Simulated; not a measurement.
**V_Rb in Rb2PtC2 (P-3m1), charge +1**

One charge state (+1) of a vacancy in Rb2PtC2 (P-3m1), run in a cell of 40 host atoms with 1 Rb taken out.

Method: plane-wave PAW DFT, PBEsol; relaxation and single points of a defect supercell at fixed charge in a uniform background.

## 1. The starting structure

The cell holds 39 atoms: 15 Rb, 8 Pt and 16 C. Its edges and angles: a = 10.682 Å, b = 10.682 Å, c = 10.394 Å, α = 90.0°, β = 90.0°, γ = 120.0°. It derives from Rb2PtC2 (space group P-3m1). Nearest the centre at fractional (0.333, 0.667, 0.363): C33 at 3.13 Å, C13 at 3.13 Å, C23 at 3.13 Å, Pt37 at 3.40 Å, Pt17 at 3.40 Å, Pt27 at 3.40 Å, C34 at 3.57 Å, C14 at 3.57 Å. The cell carries charge +1.

The host's dielectric constants go in as inputs: (3.53, 3.53, 15.04) for the electrons alone, (6.22, 6.22, 25.74) with the ions, computed on the host (DFPT, PBEsol).

The cell's shortest repeat is 10.4 Å.

## 2. Geometry, PBEsol

Random displacements of about 0.05 Å break the site symmetry at the start, so that the relaxation can reach a distorted minimum if there is one. Forces are taken at one point at (¼, ¼, ¼). The cell holds 1 electron fewer than the neutral one, with a uniform background that keeps it neutral on the whole.

The input, qp1.relax/input.yaml:

```yaml
crystal:
  lattice:
    - [10.68232646, 6.0e-08, 0.0]
    - [-5.34116328, 9.25116606, 0.0]
    - [0.0, 0.0, 10.39360989]
  atoms:
    - { symbol: Rb, position: [0.16666667, 0.33333333, 0.13749822] }
    - { symbol: Rb, position: [0.33333333, 0.16666667, 0.36250178] }
    - { symbol: Pt, position: [0.0, 0.0, 0.0] }
    - { symbol: C, position: [0.0, 0.0, 0.3112807] }
    - { symbol: C, position: [0.0, 0.0, 0.1887193] }
    - { symbol: Rb, position: [0.16666667, 0.33333333, 0.63749822] }
    - { symbol: Rb, position: [0.33333333, 0.16666667, 0.86250178] }
    - { symbol: Pt, position: [0.0, 0.0, 0.5] }
    - { symbol: C, position: [0.0, 0.0, 0.8112807] }
    - { symbol: C, position: [0.0, 0.0, 0.6887193] }
    - { symbol: Rb, position: [0.16666667, 0.83333333, 0.13749822] }
    - { symbol: Pt, position: [0.0, 0.5, 0.0] }
    - { symbol: C, position: [0.0, 0.5, 0.3112807] }
    - { symbol: C, position: [0.0, 0.5, 0.1887193] }
    - { symbol: Rb, position: [0.16666667, 0.83333333, 0.63749822] }
    - { symbol: Rb, position: [0.33333333, 0.66666667, 0.86250178] }
    - { symbol: Pt, position: [0.0, 0.5, 0.5] }
    - { symbol: C, position: [0.0, 0.5, 0.8112807] }
    - { symbol: C, position: [0.0, 0.5, 0.6887193] }
    - { symbol: Rb, position: [0.66666667, 0.33333333, 0.13749822] }
    - { symbol: Rb, position: [0.83333333, 0.16666667, 0.36250178] }
    - { symbol: Pt, position: [0.5, 0.0, 0.0] }
    - { symbol: C, position: [0.5, 0.0, 0.3112807] }
    - { symbol: C, position: [0.5, 0.0, 0.1887193] }
    - { symbol: Rb, position: [0.66666667, 0.33333333, 0.63749822] }
    - { symbol: Rb, position: [0.83333333, 0.16666667, 0.86250178] }
    - { symbol: Pt, position: [0.5, 0.0, 0.5] }
    - { symbol: C, position: [0.5, 0.0, 0.8112807] }
    - { symbol: C, position: [0.5, 0.0, 0.6887193] }
    - { symbol: Rb, position: [0.66666667, 0.83333333, 0.13749822] }
    - { symbol: Rb, position: [0.83333333, 0.66666667, 0.36250178] }
    - { symbol: Pt, position: [0.5, 0.5, 0.0] }
    - { symbol: C, position: [0.5, 0.5, 0.3112807] }
    - { symbol: C, position: [0.5, 0.5, 0.1887193] }
    - { symbol: Rb, position: [0.66666667, 0.83333333, 0.63749822] }
    - { symbol: Rb, position: [0.83333333, 0.66666667, 0.86250178] }
    - { symbol: Pt, position: [0.5, 0.5, 0.5] }
    - { symbol: C, position: [0.5, 0.5, 0.8112807] }
    - { symbol: C, position: [0.5, 0.5, 0.6887193] }
  host:
    repeats: [2, 2, 2]
    atoms:
      - { symbol: Rb, position: [0.33333333, 0.66666667, 0.27499644] }
      - { symbol: Rb, position: [0.66666667, 0.33333333, 0.72500356] }
      - { symbol: Pt, position: [0.0, 0.0, 0.0] }
      - { symbol: C, position: [0.0, 0.0, 0.6225614] }
      - { symbol: C, position: [0.0, 0.0, 0.3774386] }
total_charge: 1
basis:
  ecutwfc: 420
  xc_grid: 2
hamiltonian:
  xc: pbesol
kpoints:
  mp_grid: { grid: [1, 1, 1], shift: [0.25, 0.25, 0.25] }
scf:
  occupations: { method: fixed }
  max_iter: 60
output:
  forces: true
  charged_corrections:
    epsilon: [3.53, 3.53, 15.04]
    static_epsilon: [6.22, 6.22, 25.74]
    defect_position: [0.333333, 0.666667, 0.35955]
relax:
  f_tol: 0.02
  max_steps: 80
  random_displacement: { amplitude: 0.05, seed: 1311 }
checkpoint:
  write: "../qp1.relax.run"
  compress: false
  write_wavefunctions: true
  write_every: 100000
```

Started as:

```
> dft run input.yaml --threads 4 --pin off --max-ram 6594MiB --backend cpu --events-out ev --progress --plain --runs-dir out
```

Numbers of over 12 decimals in the logs are rounded to 6 here.

What it wrote:

```text
[... repeated set-up lines and file paths are left out, and long positions are rounded to six places ...]
Engine: dft, aarch64-unknown-linux-gnu
Pseudopotentials: kind: paw
Pseudopotential: Rb, paw, valence charge 9, recommended cutoff 420 eV (normal), Rb.paw
Pseudopotential: Pt, paw, valence charge 18, recommended cutoff 420 eV (normal), Pt.paw
Pseudopotential: C, paw, valence charge 4, recommended cutoff 420 eV (normal), C.paw
Functional definition: PBEsol
  exchange = pbesol_x
  correlation = pbesol_c
Crystal: 39 atoms, lattice volume = 1027.138 Å³
Basis set: ecut = 420 eV, 20021 PW (Γ), exchange–correlation on 144×144×144 points (8 copies of the dense FFT grid, shifted against one another)
Bands: 210, of which v1, the nominal top of the filled ones, is band 171 counted from 1 (170 counted from 0)
Symmetry: 1 space group operations
k-points: 1
Non-local potential: Rb, projectors of the file, l = 0: 3, l = 1: 2, l = 2: 2
Non-local potential: Pt, projectors of the file, l = 0: 3, l = 1: 2, l = 2: 2, l = 3: 1
Non-local potential: C, projectors of the file, l = 0: 2, l = 1: 2, l = 2: 1
PAW form: soft (Blöchl's): semilocal exchange-correlation on the pseudo side does not see the compensation charge
PAW frozen core: Rb, regenerated for the run's functional, and the local potential with it (the file was generated under x = pbe(κ = 0.804, μ = 0.219515), c = pbe(β = 0.066725))
PAW frozen core: Pt, regenerated for the run's functional, and the local potential with it (the file was generated under x = pbe(κ = 0.804, μ = 0.219515), c = pbe(β = 0.066725))
PAW frozen core: C, regenerated for the run's functional, and the local potential with it (the file was generated under x = pbe(κ = 0.804, μ = 0.219515), c = pbe(β = 0.066725))
PAW one-centre angular grid: Rb, 110 points (default); XC on 64 Gauss nodes
PAW one-centre angular grid: Pt, 590 points (default); XC on 64 Gauss nodes
PAW one-centre angular grid: C, 110 points (default); XC on 64 Gauss nodes
Initial density: superposition of atomic densities (neutral atoms scaled as one to the charged cell's electrons: chi_scale 0, normalization atom), corrected by the library's trained network
Initial wavefunctions: pseudopotential atomic-orbital guess
Functional: x = pbesol(κ = 0.804, μ = 0.123457), c = pbesol(β = 0.046)
SCF iter   1: F=—  HF=-151275.520369 eV  |F-HF|=—  |Δ(HF+E_count)|=         —  Δρ=1.19e-2  dr2=3.18e0  ethr=1.77e-3  ⟨swp⟩=5.0  Hψ=679  notcnv=0  defer=36
preconditioner: auto → Resta (q_TF=auto, 2.271 Å⁻¹)  ε∞=4.1  [insulator: Δε(μ)=0.029 eV  Ē_g=10.335 eV  n_scr=210 (ndim 8)  ℏωp=18.2 eV  f_vac=0.144  ε∞_Penn≈4.1]
SCF iter   2: F=—  HF=-151276.087015 eV  |F-HF|=—  |Δ(HF+E_count)|=   5.67e-1  Δρ=1.73e-2  dr2=8.62e0  ethr=9.30e-4  ⟨swp⟩=3.0  Hψ=303  notcnv=0  defer=37  recentre
SCF iter   3: F=—  HF=-151275.487487 eV  |F-HF|=—  |Δ(HF+E_count)|=   6.00e-1  Δρ=1.43e-2  dr2=6.19e0  ethr=9.30e-4  ⟨swp⟩=2.0  Hψ=297  notcnv=0  defer=36
SCF iter   4: F=—  HF=-151275.353274 eV  |F-HF|=—  |Δ(HF+E_count)|=   1.34e-1  Δρ=1.56e-2  dr2=6.96e0  ethr=9.30e-4  ⟨swp⟩=1.0  Hψ=177  notcnv=0  defer=36
SCF iter   5: F=—  HF=-151275.335273 eV  |F-HF|=—  |Δ(HF+E_count)|=   1.80e-2  Δρ=1.13e-2  dr2=4.14e0  ethr=9.30e-4  ⟨swp⟩=1.0  Hψ=228  notcnv=0  defer=33
SCF iter   6: F=—  HF=-151275.306015 eV  |F-HF|=—  |Δ(HF+E_count)|=   2.93e-2  Δρ=1.17e-2  dr2=4.18e0  ethr=9.30e-4  ⟨swp⟩=1.0  Hψ=177  notcnv=0  defer=33
SCF iter   7: F=—  HF=-151275.245906 eV  |F-HF|=—  |Δ(HF+E_count)|=   6.01e-2  Δρ=8.43e-3  dr2=2.52e0  ethr=9.30e-4  ⟨swp⟩=1.0  Hψ=177  notcnv=0  defer=33
SCF iter   8: F=—  HF=-151275.233940 eV  |F-HF|=—  |Δ(HF+E_count)|=   1.20e-2  Δρ=8.20e-3  dr2=1.06e0  ethr=7.36e-4  ⟨swp⟩=1.0  Hψ=177  notcnv=0  defer=33
SCF iter   9: F=—  HF=-151275.209848 eV  |F-HF|=—  |Δ(HF+E_count)|=   2.41e-2  Δρ=6.80e-3  dr2=8.84e-1  ethr=3.10e-4  ⟨swp⟩=1.0  Hψ=228  notcnv=0  defer=33
SCF iter  10: F=—  HF=-151275.202299 eV  |F-HF|=—  |Δ(HF+E_count)|=   7.55e-3  Δρ=5.31e-3  dr2=9.04e-1  ethr=2.58e-4  ⟨swp⟩=1.0  Hψ=177  notcnv=0  defer=33
SCF iter  11: F=—  HF=-151275.199889 eV  |F-HF|=—  |Δ(HF+E_count)|=   2.41e-3  Δρ=4.81e-3  dr2=3.04e-1  ethr=2.58e-4  ⟨swp⟩=1.0  Hψ=177  notcnv=0  defer=33
SCF iter  12: F=—  HF=-151275.210830 eV  |F-HF|=—  |Δ(HF+E_count)|=   1.09e-2  Δρ=7.24e-3  dr2=1.70e0  ethr=8.88e-5  ⟨swp⟩=1.0  Hψ=177  notcnv=0  defer=33  recentre
SCF iter  13: F=—  HF=-151275.202196 eV  |F-HF|=—  |Δ(HF+E_count)|=   8.63e-3  Δρ=6.25e-3  dr2=9.72e-1  ethr=8.88e-5  ⟨swp⟩=1.0  Hψ=177  notcnv=0  defer=33
SCF iter  14: F=—  HF=-151275.196209 eV  |F-HF|=—  |Δ(HF+E_count)|=   5.99e-3  Δρ=2.86e-3  dr2=2.46e-1  ethr=8.88e-5  ⟨swp⟩=1.0  Hψ=177  notcnv=0  defer=33
SCF iter  15: F=—  HF=-151275.194678 eV  |F-HF|=—  |Δ(HF+E_count)|=   1.53e-3  Δρ=1.83e-3  dr2=9.35e-2  ethr=7.19e-5  ⟨swp⟩=1.0  Hψ=177  notcnv=0  defer=33
SCF iter  16: F=—  HF=-151275.193809 eV  |F-HF|=—  |Δ(HF+E_count)|=   8.70e-4  Δρ=1.73e-3  dr2=5.13e-2  ethr=2.73e-5  ⟨swp⟩=1.0  Hψ=177  notcnv=0  defer=33
SCF iter  17: F=—  HF=-151275.193399 eV  |F-HF|=—  |Δ(HF+E_count)|=   4.09e-4  Δρ=9.47e-4  dr2=8.59e-3  ethr=1.50e-5  ⟨swp⟩=1.0  Hψ=177  notcnv=0  defer=33
SCF iter  18: F=—  HF=-151275.194536 eV  |F-HF|=—  |Δ(HF+E_count)|=   1.14e-3  Δρ=4.04e-4  dr2=8.88e-4  ethr=2.51e-6  ⟨swp⟩=1.0  Hψ=210  notcnv=0  defer=33
SCF iter  19: F=—  HF=-151275.194531 eV  |F-HF|=—  |Δ(HF+E_count)|=   5.43e-6  Δρ=5.85e-4  dr2=2.07e-3  ethr=2.60e-7  ⟨swp⟩=1.0  Hψ=177  notcnv=0  defer=33  recentre
SCF iter  20: F=—  HF=-151275.194458 eV  |F-HF|=—  |Δ(HF+E_count)|=   7.30e-5  Δρ=1.70e-4  dr2=2.84e-4  ethr=2.60e-7  ⟨swp⟩=1.0  Hψ=177  notcnv=0  defer=33
SCF iter  21: F=—  HF=-151275.194471 eV  |F-HF|=—  |Δ(HF+E_count)|=   1.31e-5  Δρ=3.46e-4  dr2=1.45e-3  ethr=8.32e-8  ⟨swp⟩=2.0  Hψ=187  notcnv=0  defer=33  recentre
SCF iter  22: F=—  HF=-151275.194479 eV  |F-HF|=—  |Δ(HF+E_count)|=   7.71e-6  Δρ=2.22e-4  dr2=1.68e-3  ethr=8.32e-8  ⟨swp⟩=1.0  Hψ=177  notcnv=0  defer=33
SCF iter  23: F=—  HF=-151275.194466 eV  |F-HF|=—  |Δ(HF+E_count)|=   1.24e-5  Δρ=1.92e-4  dr2=1.28e-3  ethr=8.32e-8  ⟨swp⟩=1.0  Hψ=177  notcnv=0  defer=33
SCF iter  24: F=—  HF=-151275.194462 eV  |F-HF|=—  |Δ(HF+E_count)|=   3.93e-6  Δρ=6.39e-5  dr2=1.22e-4  ethr=8.32e-8  ⟨swp⟩=1.0  Hψ=177  notcnv=0  defer=33
SCF iter  25: F=—  HF=-151275.194462 eV  |F-HF|=—  |Δ(HF+E_count)|=   1.49e-7  Δρ=3.26e-5  dr2=1.28e-5  ethr=3.57e-8  ⟨swp⟩=1.0  Hψ=177  notcnv=0  defer=33
SCF iter  26: F=—  HF=-151275.194463 eV  |F-HF|=—  |Δ(HF+E_count)|=   1.25e-6  Δρ=3.47e-5  dr2=1.63e-5  ethr=2.92e-9  ⟨swp⟩=3.0  Hψ=456  notcnv=0
[...]
SCF iter  29: F=—  HF=-151276.168547 eV  |F-HF|=—  |Δ(HF+E_count)|=   8.41e-8  Δρ=1.95e-5  dr2=1.09e-5  ethr=5.48e-11  ⟨swp⟩=2.0  Hψ=184  notcnv=0  defer=33  recentre
SCF iter  30: F=—  HF=-151276.168547 eV  |F-HF|=—  |Δ(HF+E_count)|=   7.18e-8  Δρ=3.30e-6  dr2=1.31e-7  ethr=5.48e-11  ⟨swp⟩=1.0  Hψ=177  notcnv=0  defer=33
SCF iter  31: F=-151276.168547 eV  HF=-151276.168547 eV  |F-HF|=5.70e-8  |Δ(HF+E_count)|=   8.96e-9  Δρ=1.82e-6  dr2=7.71e-8  ethr=2.92e-11  ⟨swp⟩=3.0  Hψ=556  notcnv=0
SCF 7 converged in 31 iterations: F = -151276.168547 eV  dr2 = 7.71e-8
relax step   7: F+E_penalty+E_count = -151276.16854666 eV  Δ(F+E_penalty+E_count) = -3.469e-4 eV  max|allowed force component| = 1.131e-2 eV/Å  Δτ_max = 0.0228 Å  (31 SCF iters, accepted)
NSCF: frozen V_eff on 1 k-points
the band table was solved once a step of the walk had ended and its energy, with any forces and stress, was formed, with the checks that follow a solve (1003 applications of the Hamiltonian). They found nothing against the state; [...]
SCF converged after 31 iterations
Free energy (F): -151276.168547 eV
Harris-Foulkes:  -151276.168547 eV  (|F-HF|=5.70e-8)
Internal energy: -151276.168547 eV  (E = F + TS)
E sigma→0 (E₀):  -151276.168547 eV
Fermi energy:    5.246729 eV
--- Per-component energies (eV) ---
  E_band       = -4492.864881
  E_kinetic    = 9386.205609
  E_local      = -36972.309330  (includes V_loc(G=0)·N_el)
  E_nonlocal   = 4683.092653
  E_hartree    = 13403.724152
  E_xc         = -4763.853980
  E_vxc        = -5383.600993  (∫ρ·V_xc dr)
  E_paw        = -114593.158888  (= ΣΔE_a)
  E_vpaw       = -3013.703992  (= ΣTr[D̂ρ^β])
  E_aug_tail   = 0.001728  (compensation charges beyond the density's cutoff)
  E_ewald      = -22424.359010
  E_core_change = 4.488519  (= ΣΔE_core)
  E_smearing   = -0.000000  (= −TS)
  E_closure    = 0.000000  (closes the sum)
  E_deformation_potential = 12.337766  (in the stress; not in F)
  Σ components = -151276.168547   (vs F -151276.168547, Δ=0.00e0)
--- Forces (eV/Å), atoms counted from 1 ---
  atom   1  Rb     0.00054580    -0.00061724     0.00402809
  atom   2  Rb    -0.00447993    -0.00309210     0.00247350
  atom   3  Pt     0.00321974    -0.00283843    -0.00031709
  atom   4  C     -0.00199177     0.00323057     0.00413224
  atom   5  C     -0.00269736     0.00299094    -0.00103389
  atom   6  Rb     0.00107953    -0.00368620    -0.00068577
  atom   7  Rb    -0.00641532    -0.00395951    -0.00025411
  atom   8  Pt    -0.00182904    -0.00475109     0.00205260
  atom   9  C     -0.00144983     0.00286665     0.00134403
  atom  10  C      0.00182867     0.00204395    -0.00352068
  atom  11  Rb     0.00306504    -0.00278987     0.00215191
  atom  12  Pt    -0.00095541     0.00148689     0.00057812
  atom  13  C      0.00047062     0.00321728    -0.00065832
  atom  14  C     -0.00132248    -0.00364766    -0.00215078
  atom  15  Rb    -0.00355794     0.00177883    -0.00103826
  atom  16  Rb     0.00025951    -0.00028097    -0.00108469
  atom  17  Pt     0.00204268    -0.00247204     0.00093330
  atom  18  C     -0.00022602     0.00172073    -0.00220168
  atom  19  C     -0.00020728    -0.00102662    -0.00192828
  atom  20  Rb     0.00032679     0.00020812     0.00006636
  atom  21  Rb     0.00325029    -0.00196215     0.00149116
  atom  22  Pt    -0.00083374     0.00123975     0.00404287
  atom  23  C      0.00109998    -0.00378394     0.01131482
  atom  24  C      0.00215515     0.00170699    -0.01113429
  atom  25  Rb    -0.00041605     0.00013807    -0.00003628
  atom  26  Rb     0.00539237    -0.00343272    -0.00031161
  atom  27  Pt    -0.00296900     0.00252393    -0.00967044
  atom  28  C      0.00028160    -0.00143169    -0.00895753
  atom  29  C      0.00248043    -0.00006750     0.00903547
  atom  30  Rb    -0.00088319    -0.00009198     0.00332413
  atom  31  Rb    -0.00035596     0.00477847     0.00217860
  atom  32  Pt     0.00054984    -0.00553693     0.00202562
  atom  33  C     -0.00535814    -0.00006736     0.00075129
  atom  34  C      0.00322733     0.00466591    -0.00245926
  atom  35  Rb     0.00268902     0.00116030    -0.00071478
  atom  36  Rb     0.00018425     0.00672934    -0.00009758
  atom  37  Pt     0.00439888    -0.00199420     0.00341139
  atom  38  C     -0.00226428     0.00006882    -0.00179493
  atom  39  C     -0.00033946     0.00498022    -0.00528209
  max |Σ_I F_I| component: 5.54e-6 eV/Å
--- Charged-cell corrections in eV (Makov–Payne, q = +1.000 e, ε = [6.220, 6.220, 25.740]) ---
  F (periodic)     = -151276.168547  (uncorrected; the corrections below are reported, never added to it)
  E_corr1          = +0.171826  (monopole, q²α_M/2ε̄L, of the cell on which ε is isotropic)
  F Makov-Payne    = -151275.996721  (F + E_corr1; no measured alignment; for a localised charge, not one spread in a band: unchecked)
  no potential alignment in this run, which stands beside a crystal: run the host's input off dft write-host-input, and read the two finished runs by dft place-levels (neither reads a slab, a wire or a sheet, whose cell leaves a vacuum)
--- Band table (eV) ---
  k-point 0: bands = ["-91.7065", "-91.6905", "-91.6866", "-91.6813", [... 202 left out ...] "11.0972", "11.1309", "11.1517", "11.1881"]
--- Relaxed structure (7 steps of the walk, 7 accepted, 0 SCFs on fresh bases) ---
  F+E_penalty+E_count = -151276.16854666 eV   max|allowed force component| = 1.131e-2 eV/Å
  atoms:
    - { symbol: Rb, position: [0.177353, 0.355796, 0.162380] }
    - { symbol: Rb, position: [0.332936, 0.166968, 0.360208] }
    - { symbol: Pt, position: [-0.000625, -0.000368, 0.018109] }
    - { symbol: C, position: [9.759557012599496e-5, -0.000276, 0.329152] }
    - { symbol: C, position: [-5.6924500898484026e-5, 2.3792189680481766e-5, 0.205768] }
    - { symbol: Rb, position: [0.171827, 0.345327, 0.621750] }
    - { symbol: Rb, position: [0.326245, 0.163301, 0.864043] }
    - { symbol: Pt, position: [-0.000494, -0.000825, 0.517294] }
    - { symbol: C, position: [-0.000219, 6.113007573351573e-6, 0.829330] }
    - { symbol: C, position: [-0.000416, -8.941821935347168e-5, 0.705963] }
    - { symbol: Rb, position: [0.177649, 0.822377, 0.164983] }
    - { symbol: Pt, position: [-0.003798, 0.498715, -0.007206] }
    - { symbol: C, position: [-0.008102, 0.496125, 0.304218] }
    - { symbol: C, position: [-0.009066, 0.496045, 0.181027] }
    - { symbol: Rb, position: [0.172626, 0.827529, 0.622451] }
    - { symbol: Rb, position: [0.333065, 0.666959, 0.866747] }
    - { symbol: Pt, position: [-0.005938, 0.497428, 0.492183] }
    - { symbol: C, position: [-0.001571, 0.499452, 0.804220] }
    - { symbol: C, position: [-0.003156, 0.498741, 0.680917] }
    - { symbol: Rb, position: [0.666148, 0.333687, 0.133490] }
    - { symbol: Rb, position: [0.833404, 0.166446, 0.360373] }
    - { symbol: Pt, position: [0.501834, 0.004413, -0.006748] }
    - { symbol: C, position: [0.503584, 0.007822, 0.304695] }
    - { symbol: C, position: [0.503792, 0.008557, 0.181489] }
    - { symbol: Rb, position: [0.666551, 0.334041, 0.639000] }
    - { symbol: Rb, position: [0.836560, 0.163350, 0.864347] }
    - { symbol: Pt, position: [0.503227, 0.007010, 0.492674] }
    - { symbol: C, position: [0.500537, 0.001580, 0.804685] }
    - { symbol: C, position: [0.501174, 0.003276, 0.681378] }
    - { symbol: Rb, position: [0.644929, 0.823142, 0.162344] }
    - { symbol: Rb, position: [0.832446, 0.666389, 0.360037] }
    - { symbol: Pt, position: [0.501250, 0.498632, -0.006961] }
    - { symbol: C, position: [0.503272, 0.496558, 0.304445] }
    - { symbol: C, position: [0.503897, 0.496532, 0.181268] }
    - { symbol: Rb, position: [0.653840, 0.827447, 0.621388] }
    - { symbol: Rb, position: [0.836220, 0.673412, 0.864391] }
    - { symbol: Pt, position: [0.501924, 0.496689, 0.492522] }
    - { symbol: C, position: [0.500031, 0.499566, 0.804429] }
    - { symbol: C, position: [0.500389, 0.498426, 0.681118] }
```

It took 2.3 min on 4 threads of Arm Neoverse V2, shared host; peak memory 1.5 GiB.

The steps of the relaxation:

```
step  energy less that of the first step (eV)  largest force component (eV/Å)
   1                                   0.0000                          4.3685
   2                                  -0.8230                          1.7190
   3                                  -0.9587                          0.2538
   4                                  -0.9704                          0.0352
   5                                  -0.9729                          0.0414
   6                                  -0.9737                          0.0253
   7                                  -0.9741                          0.0113
```

The atoms that moved most (Å, from the sites as typed, ahead of the random displacement, the mean shift of all atoms taken out):

```
atom      dx      dy      dz  length
Rb11   0.180  -0.103   0.284   0.352
 Rb1  -0.001   0.206   0.257   0.329
Rb30  -0.173  -0.096   0.257   0.324
Rb35  -0.101  -0.056  -0.169   0.205
 Rb6  -0.004   0.109  -0.165   0.198
Rb15   0.099  -0.055  -0.158   0.195
 Pt3   0.000  -0.005   0.187   0.187
  C9   0.002  -0.002   0.186   0.186
```

Final coordinates:

```xyz
39
Lattice="10.6823 0.0000 0.0000 -5.3412 9.2512 0.0000 0.0000 0.0000 10.3936" Properties=species:S:1:pos:R:3 pbc="T T T"
Rb   -0.0058    3.2915    1.6877
Rb    2.6647    1.5447    3.7439
Pt   -0.0047   -0.0034    0.1882
C     0.0025   -0.0026    3.4211
C    -0.0007    0.0002    2.1387
Rb   -0.0089    3.1947    6.4622
Rb    2.6128    1.5107    8.9805
Pt   -0.0009   -0.0076    5.3766
C    -0.0024    0.0001    8.6197
C    -0.0040   -0.0008    7.3375
Rb   -2.4947    7.6079    1.7148
Pt   -2.7043    4.6137   -0.0749
C    -2.7364    4.5897    3.1619
C    -2.7463    4.5890    1.8815
Rb   -2.5759    7.6556    6.4695
Rb   -0.0044    6.1701    9.0086
Pt   -2.7203    4.6018    5.1156
C    -2.6844    4.6205    8.3587
C    -2.6976    4.6139    7.0772
Rb    5.3337    3.0870    1.3874
Rb    8.0137    1.5398    3.7456
Pt    5.3372    0.0408   -0.0701
C     5.3377    0.0724    3.1669
C     5.3360    0.0792    1.8863
Rb    5.3361    3.0903    6.6415
Rb    8.0639    1.5112    8.9837
Pt    5.3382    0.0649    5.1207
C     5.3385    0.0146    8.3636
C     5.3362    0.0303    7.0820
Rb    2.4928    7.6150    1.6873
Rb    5.3332    6.1649    3.7421
Pt    2.6912    4.6129   -0.0724
C     2.7239    4.5937    3.1643
C     2.7307    4.5935    1.8840
Rb    2.5650    7.6548    6.4585
Rb    5.3360    6.2298    8.9841
Pt    2.7088    4.5950    5.1191
C     2.6732    4.6216    8.3609
C     2.6831    4.6110    7.0793
```

The largest force component ends at 0.0113 eV/Å, within the tolerance of 0.02 eV/Å. The energy fell by 0.97 eV, counted from the randomly displaced start.

Neighbours of the ideal centre at the end:

```
atom  distance (Å)
 C33         3.203
 C23         3.213
 C13         3.216
Pt37         3.411
Pt17         3.416
Pt27         3.427
Rb11         3.537
 Rb1         3.549
Rb30         3.555
```

(Continued in part 2 of 2.)

[Logs are printed without paths, hosts, clocks, repeated set-up lines and the standing remarks that a program may print on its own settings, such as how far it seeks lower states.]

[Hosts, paths, dates, database ids (printed as entryN), source tags and the programs' standing remarks are cut or masked in the printed files.]

[A defect's name tells the site on which it was built; relaxed atoms can leave that site.]

[For some hosts the program warned that the k-mesh of the response run may be too coarse for force constants and the static dielectric constant; such warnings are not shown here.]
